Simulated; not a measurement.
# Converging the smearing width for BaTiB2O6 (R-3), displaced supercell in a Python loop

How do energy, forces and time move with the smearing width?

Method: Kohn-Sham DFT, revPBE, PAW set soft_1, plane waves.

**1. The starting structure**

The cell holds 120 atoms: 12 Ba, 12 Ti, 24 B and 72 O. Cell: a = 10.041 Å, b = 10.085 Å, c = 16.384 Å, α = 90.0°, β = 90.0°, γ = 120.4°. BaTiB2O6 (R-3, entry of the Crystallography Open Database) (cell 5.021, 5.021, 16.38, 90, 90, 120), 2 x 2 x 1 conventional cells, xy shear strain -1 %; every coordinate displaced by a Gaussian of 0.03 A.

**2. Running it**

ASE makes the structure inside the script; the seeds are typed, so the same atoms come back each time. Only Γ is sampled; the cell is 8.6 Å or more across in its periodic directions. That is coarse for a crystal this narrow. The PAW files are read from a folder beside the script (unnamed code's set soft_1), and the density starts from superposed atoms. These files were made with PBE and serve the other functionals as an approximation. No cutoff is typed, so the potentials' recommended one is used (420 eV). The narrowest smearing is the reference; the free energy moves with the width through its entropy term.

test_settings.py reads:

```python
import time
import warnings
import numpy as np
from ase.spacegroup import crystal
import dft as az

warnings.simplefilter("ignore", az.DeckWarning)
u = crystal(['Ba', 'Ti', 'B', 'O'], [[0, 0, 0], [0.33333, 0.66667, 0.16667], [0, 0, 0.2342], [0.1271, 0.3132, 0.2365]],
            spacegroup=148, setting=1, cellpar=[5.0205, 5.0205, 16.3844, 90, 90, 120])
atoms = u.repeat([2, 2, 1])
atoms.set_cell(atoms.cell[:] @ (np.eye(3) + np.array([[0, -0.005, 0], [-0.005, 0, 0], [0, 0, 0]])), scale_atoms=True)
atoms.rattle(0.03, seed=70351)
atoms.wrap()
print(f"{len(atoms)} atoms ({atoms.get_chemical_formula()}), volume {atoms.get_volume():.1f} A^3")

base = (
    az.Crystal.from_ase(atoms)
    .calculation()
    .functional("revpbe")
    .pseudopotentials("paw", paw={"folder": "./paw"}, xc_functional="pbe")
    .kpoints(1, 1, 1)
    .forces()
    .band_table()
    .stress()
)

def gap_of(report):
    e = np.concatenate(report["eigenvalues_ev"]); f = np.concatenate(report["occupations"])
    f = f / f.max()  # a half-filled level counts on both sides, so the gap is then zero
    return e[f > 0.3].max(), e[f < 0.7].min()

rows = []
for width in [0.5, 0.3, 0.2, 0.1, 0.05, 0.02]:
    start = time.time()
    try:
        r = base.occupations("gaussian", width=width).run(threads=4).report
    except az.DftError as error:
        print(width, 'failed:', str(error)[:110])
        continue
    homo, lumo = gap_of(r)
    rows.append((width, r['free_energy_ev'] / len(atoms), np.array(r['forces_ev_ang']), max(lumo - homo, 0), np.trace(r['stress_gpa']) / 3, r['n_iterations'], time.time() - start))
    print(width, f"F = {r['free_energy_ev']:.4f} eV, {r['n_iterations']} iterations, {time.time() - start:.0f} s", flush=True)

ref = rows[-1]
scale = np.sqrt(np.mean(ref[2] ** 2))
print(f"r.m.s. force of the reference: {scale:.3f} eV/A")
print("   width  dE (meV/atom)  dF rms (meV/A)  dF (%)  gap (eV)  P (GPa)  iter  time (s)")
for name, e, f, gap, p, n, t in rows:
    df = np.sqrt(np.mean((f - ref[2]) ** 2))
    print(f"{str(name):>8s} {1000 * (e - ref[1]):14.2f} {1000 * df:15.2f} {100 * df / scale:7.2f} {gap:9.3f} {p:8.2f} {n:5d} {t:9.1f}")
```

Command:

```sh
python test_settings.py
```

Output:

```text
120 atoms (B24Ba12O72Ti12), volume 1430.6 A^3
0.5 F = -146370.5568 eV, 10 iterations, 31 s
0.3 F = -146370.5511 eV, 10 iterations, 26 s
0.2 F = -146370.5511 eV, 10 iterations, 26 s
0.1 F = -146370.5511 eV, 10 iterations, 24 s
0.05 F = -146370.5511 eV, 10 iterations, 24 s
0.02 F = -146370.5511 eV, 10 iterations, 24 s
r.m.s. force of the reference: 1.125 eV/A
   width  dE (meV/atom)  dF rms (meV/A)  dF (%)  gap (eV)  P (GPa)  iter  time (s)
     0.5          -0.05            9.04    0.80     1.679     9.90    10      30.5
     0.3          -0.00            0.07    0.01     1.601     9.89    10      25.6
     0.2          -0.00            0.00    0.00     1.600     9.89    10      26.4
     0.1           0.00            0.00    0.00     1.600     9.89    10      24.2
    0.05           0.00            0.00    0.00     1.600     9.89    10      24.3
    0.02           0.00            0.00    0.00     1.600     9.89    10      24.2
```

It took 2.6 min on 4 threads of Arm Neoverse V1, shared host; peak memory 2.4 GiB; 10 min of CPU time.

**3. Outcome**

| Quantity | Value |
| --- | --- |
| reference run | 0.02, 24 s |
| r.m.s. force component of the reference | 1.12 eV/Å |
| largest r.m.s. force difference | 9.04 meV/Å (0.5) |
| smallest r.m.s. force difference | 0.00129 meV/Å (0.05) |
| energy differences | -0.0480 to 0 meV/atom |
| pressure | 9.89 GPa (0.2) to 9.90 GPa (0.5) |

**Reading.** Widths up to 0.5 eV keep the forces within 1 % of those at the narrowest. That holds here because a gap keeps the occupations nearly whole; it need not in a metal. The cell is far from relaxed, so 1 % of its forces is a lenient mark. The reference run shows 9.9 GPa, so the entry's cell lies far from this level's equilibrium and all results are those of a compressed crystal. The cause wasn't traced: the entry may be idealised, have partly occupied sites that the script fills, or hold unrelaxed bonds. The k-sampling is coarse for a crystal this narrow and wasn't tested: pressures can be off by a GPa or more, gaps can be off by tenths of an eV or more and small forces by their own size; differences on the same mesh are the more reliable part, a hybrid's apart.

[Logs are printed without paths, hosts, clocks, repeated set-up lines and the standing remarks that a program may print on its own settings, such as how far it seeks lower states.]

[Hosts, paths, dates, database ids (printed as entryN), source tags and the programs' standing remarks are cut or masked in the printed files.]

[Scripts of this kind were picked in part by their result: those with far moves, changed bonds, near-zero gaps or large misses at database cells are mostly left out.]
